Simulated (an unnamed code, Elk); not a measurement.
**BaHfP2 (model structure): what the settings do to the optical spectrum**

How far do the settings move the optical read-outs of BaHfP2 (model structure)? The cell was made here by substitution or stacking, whether or not such a phase is known. It was built so: All N replaced by P and Sr replaced by Ba in the R-3m structure of SrHfN2. The cell is first relaxed with the unnamed code.

Calculated with Elk 11.2.3 (patched build); DFT, PBE, all-electron APW+lo, Dirac cores, scalar-relativistic bands, independent-particle optical response without local fields.

Most raw output is cut from this account.

### 1. Starting point

The structure is trigonal, space group R-3m (No. 166). The conventional cell has a = 3.900 Å, b = 3.900 Å, c = 20.639 Å, α = 90.00°, β = 90.00°, γ = 120.00°. Nearest to Hf lie 6 P at 2.63 Å. Nearest to Ba lie 6 P at 3.06 Å. Nearest to P lie 3 Hf at 2.63 Å and 3 Ba at 3.06 Å. All N replaced by P and Sr replaced by Ba in the R-3m structure of SrHfN2. Farther neighbours are not listed.

### 2. Relaxation

Spectra hang on bond lengths, so the cell is first brought to its minimum.

This step: DFT, PBE, plane-wave PAW, default files, scalar-relativistic, relaxation (unnamed code).

The input, input.yaml:

```yaml
crystal:
  lattice:
    - [1.9497858913, 1.1257094092, 6.87973097]
    - [-1.9497858913, 1.1257094092, 6.87973097]
    - [0.0, -2.2514188185, 6.87973097]
  atoms:
    - { symbol: Hf, position: [0.5, 0.5, 0.5] }
    - { symbol: Ba, position: [0.0, 0.0, 0.0] }
    - { symbol: P, position: [0.767368, 0.767368, 0.767368] }
    - { symbol: P, position: [0.232632, 0.232632, 0.232632] }
kpoints:
  mp_grid: { grid: [7, 7, 7] }
scf:
  occupations: { method: fermi_dirac, width: 0.05 }
hamiltonian:
  xc: pbe
output:
  forces: true
  stress: true
relax:
  f_tol: 0.02
  max_steps: 50
  cell: {}
```

Launch:

```
dft run input.yaml --threads 4 --pin off --max-ram 8192MiB --backend cpu --events-out ev --progress --plain --runs-dir out
```

Wall time 17 s (4 threads of Arm Neoverse N1, shared host); peak memory 0.5 GiB; 64 s of CPU time.

The steps of the relaxation:

```tsv
step	energy less that of the first step (eV)	largest force component (eV/Å)	pressure (GPa)	volume (Å³)
1	0.0000	0.0354	7.27	90.60
2	-0.1761	0.0697	-0.87	99.31
3	-0.1797	0.0196	-0.09	98.25
4	-0.1798	0.0128	0.02	98.17
5	-0.1798	0.0001	0.00	98.17
6*	-0.1811	0.0004	0.02	98.17
```

Relaxation steps marked * repeat the geometry before them on a plane-wave basis chosen anew for their cell, so energy and pressure can jump there.

Forces are held to the 12 operations that the run works with; a distortion that breaks them can't arise in this run.

```tsv
conventional cell, symmetrised	before	after	change
a (Å)	3.900	3.965	+1.7 %
b (Å)	3.900	3.965	+1.7 %
c (Å)	20.639	21.629	+4.8 %
volume (Å³/atom)	22.65	24.54	+8.4 %
```

The atoms that moved most (Å, as changes of fractional coordinates times the final cell):

```tsv
atom	dx	dy	dz	length
P3	0.000	0.000	0.018	0.018
P4	0.000	0.000	-0.018	0.018
```

The relaxed structure:

```cif
data_structure
_symmetry_space_group_name_H-M 'P 1'
_symmetry_Int_Tables_number 1
_cell_length_a 7.5644
_cell_length_b 7.5644
_cell_length_c 7.5644
_cell_angle_alpha 30.389
_cell_angle_beta 30.389
_cell_angle_gamma 30.389
_cell_volume 98.17
loop_
_atom_site_label
_atom_site_type_symbol
_atom_site_fract_x
_atom_site_fract_y
_atom_site_fract_z
_atom_site_occupancy
Hf1 Hf 0.50000 0.50000 0.50000 1
Ba2 Ba 0.00000 0.00000 0.00000 1
P3 P 0.76819 0.76819 0.76819 1
P4 P 0.23181 0.23181 0.23181 1
```

The relaxation ends with a largest force component of 3.6e-4 eV/Å and a pressure of 0.02 GPa.

### 3. Ground state

The self-consistent density comes first; it also tells whether there is a gap, which decides the occupations and the need for a Drude term.

This step: DFT, PBE, all-electron APW+lo, Dirac cores, scalar-relativistic bands, ground state (Elk 11.2.3 (patched build)).

The input, elk.in:

```
tasks
  0
  120

xctype
  20

nempty
  14

lorbcnd
  .true.

rgkmax
  7.0

swidth
  0.0018375

maxscl
  100

epsengy
  1e-05

sppath
  './'

avec
  3.746591854709 2.163095815828 13.624253889543
  -3.746591854709 2.163095815828 13.624253889543
  0.000000000000 -4.326191631751 13.624253889528

atoms
  3
  'Hf.in'
  1
  0.500000000000 0.500000000000 0.500000000000   0.000 0.000 0.000
  'Ba.in'
  1
  1.000000000000 1.000000000000 1.000000000000   0.000 0.000 0.000
  'P.in'
  2
  0.768192299200 0.768192299200 0.768192299200   0.000 0.000 0.000
  0.231807700800 0.231807700800 0.231807700800   0.000 0.000 0.000

ngridk
  9 9 9
```

Launch:

```
OMP_NUM_THREADS=4 elk
```

Read-outs, printed or worked out from the files:

- total energy: -23922 Ha
- Fermi energy: 7.005 eV
- DOS at the Fermi level: 0.7548 states/eV/cell

There are states at the Fermi level within the smearing, so the occupations stay smeared and the carriers get a Drude term.

### 4. Independent particles

The spectrum is a sum over vertical transitions between filled and empty bands at the fixed density, so many empty bands are needed.

This step: DFT, PBE, all-electron APW+lo, Dirac cores, scalar-relativistic bands, independent-particle optical response without local fields (Elk 11.2.3 (patched build)).

elk.in: that of step 3 with these lines changed.

```diff
@@ -1,4 +1,10 @@
 tasks
-  0
-  120
+  121
+
+optcomp
+  1 1
+  3 3
+
+intraband
+  .true.
 
@@ -17,9 +23,7 @@
 swidth
-  0.0018375
+  0.0036749
 
-maxscl
-  100
-
-epsengy
-  1e-05
+wplot
+  400 100 0
+  0.0 0.80849
```

Launch:

```
OMP_NUM_THREADS=4 elk
```

This step gave:

```
Drude plasma energy, first axis : 1.871 eV
```

The Im ε has structure finer than the step of the table below, so its rows give means over 0.5 eV, whole bins alone (the curve runs from 0.330 to 21.9 eV). Peaks (eV: height): E ∥ x 1.05: 25.4, 4.13: 10.9; E ∥ z 1.10: 19.1, 4.29: 10.8.

Sum at mesh points, not converged in k. The Im ε by photon energy; means over each step:

```tsv
photon energy (eV)	E ∥ x	E ∥ z
1.0	20.3	13.1
1.5	18.8	9.98
2.0	12.5	6.16
2.5	7.37	6.33
3.0	9.14	6.97
3.5	9.76	8.14
4.0	10.1	9.98
4.5	9.35	10.0
5.0	9.33	9.46
5.5	8.20	9.76
6.0	5.87	8.17
6.5	5.55	9.02
7.0	4.97	8.11
7.5	4.13	5.05
8.0	3.75	3.26
8.5	2.68	2.38
9.0	2.29	1.75
9.5	1.85	1.63
10.0	1.58	1.45
10.5	1.36	1.21
11.0	1.14	1.09
11.5	1.25	1.11
12.0	1.17	1.10
12.5	1.34	1.18
13.0	1.71	1.32
13.5	1.45	1.14
14.0	1.38	0.962
14.5	1.52	0.891
15.0	1.75	1.14
15.5	1.60	1.08
16.0	1.27	1.14
16.5	1.23	1.72
17.0	1.22	1.56
17.5	1.18	1.24
18.0	0.998	1.15
18.5	0.873	1.06
19.0	0.614	0.833
19.5	0.550	0.650
20.0	0.522	0.558
20.5	0.534	0.550
21.0	0.422	0.465
21.5	0.405	0.369
```

### 5. Loss at finite momentum

The inverse dielectric function at finite momentum is what electrons and inelastic X-rays measure.

This step: DFT, PBE, all-electron APW+lo, Dirac cores, scalar-relativistic bands, RPA, finite momentum transfer (Elk 11.2.3 (patched build)).

elk.in: that of step 4 with these lines changed.

```diff
@@ -1,10 +1,12 @@
 tasks
-  121
+  320
 
-optcomp
-  1 1
-  3 3
+fxctype
+  1
 
-intraband
-  .true.
+gmaxrf
+  2.2
+
+vecql
+  0.222222222222 0.000000000000 0.000000000000
 
@@ -27,3 +29,3 @@
   400 100 0
-  0.0 0.80849
+  0.0 1.10248
```

Launch:

```
OMP_NUM_THREADS=4 elk
```

The run was cut off at its time limit.

### 6. Outcome

- Drude plasma energy, first axis: 1.87 eV

**Reading.** Along x the bare Drude plasma energy is 1.9 eV; Re ε first rises through zero at 0.36 eV, far lower, because interband transitions screen the carriers. Im ε is 11 there, so the loss peak at that energy is weak. The carriers' damping of 0.1 eV is typed, not computed; at 0.8 eV the carriers give 5 % of Im ε along the first axis; the rest comes from the sum over bands, which at low energy also holds close bands and the noise of the mesh. Spin-orbit coupling is left out although heavy atoms are present. In the base run the sum runs over mesh points 0.21 Å⁻¹ apart with no interpolation, so peaks are partly noise of the mesh, and the Drude plasma energy, a sum over the Fermi surface, isn't converged. Besides steps told in other documents, this task had 1 step that ran out of time; those not told in a step above aren't shown.

[Machine, clock and banner lines and Python warnings are left out of the logs.]

[Logs are printed without paths, hosts, clocks, repeated set-up lines and the standing remarks that a program may print on its own settings, such as how far it seeks lower states.]

[Hosts, paths, dates, database ids (printed as entryN), source tags and the programs' standing remarks are cut or masked in the printed files.]
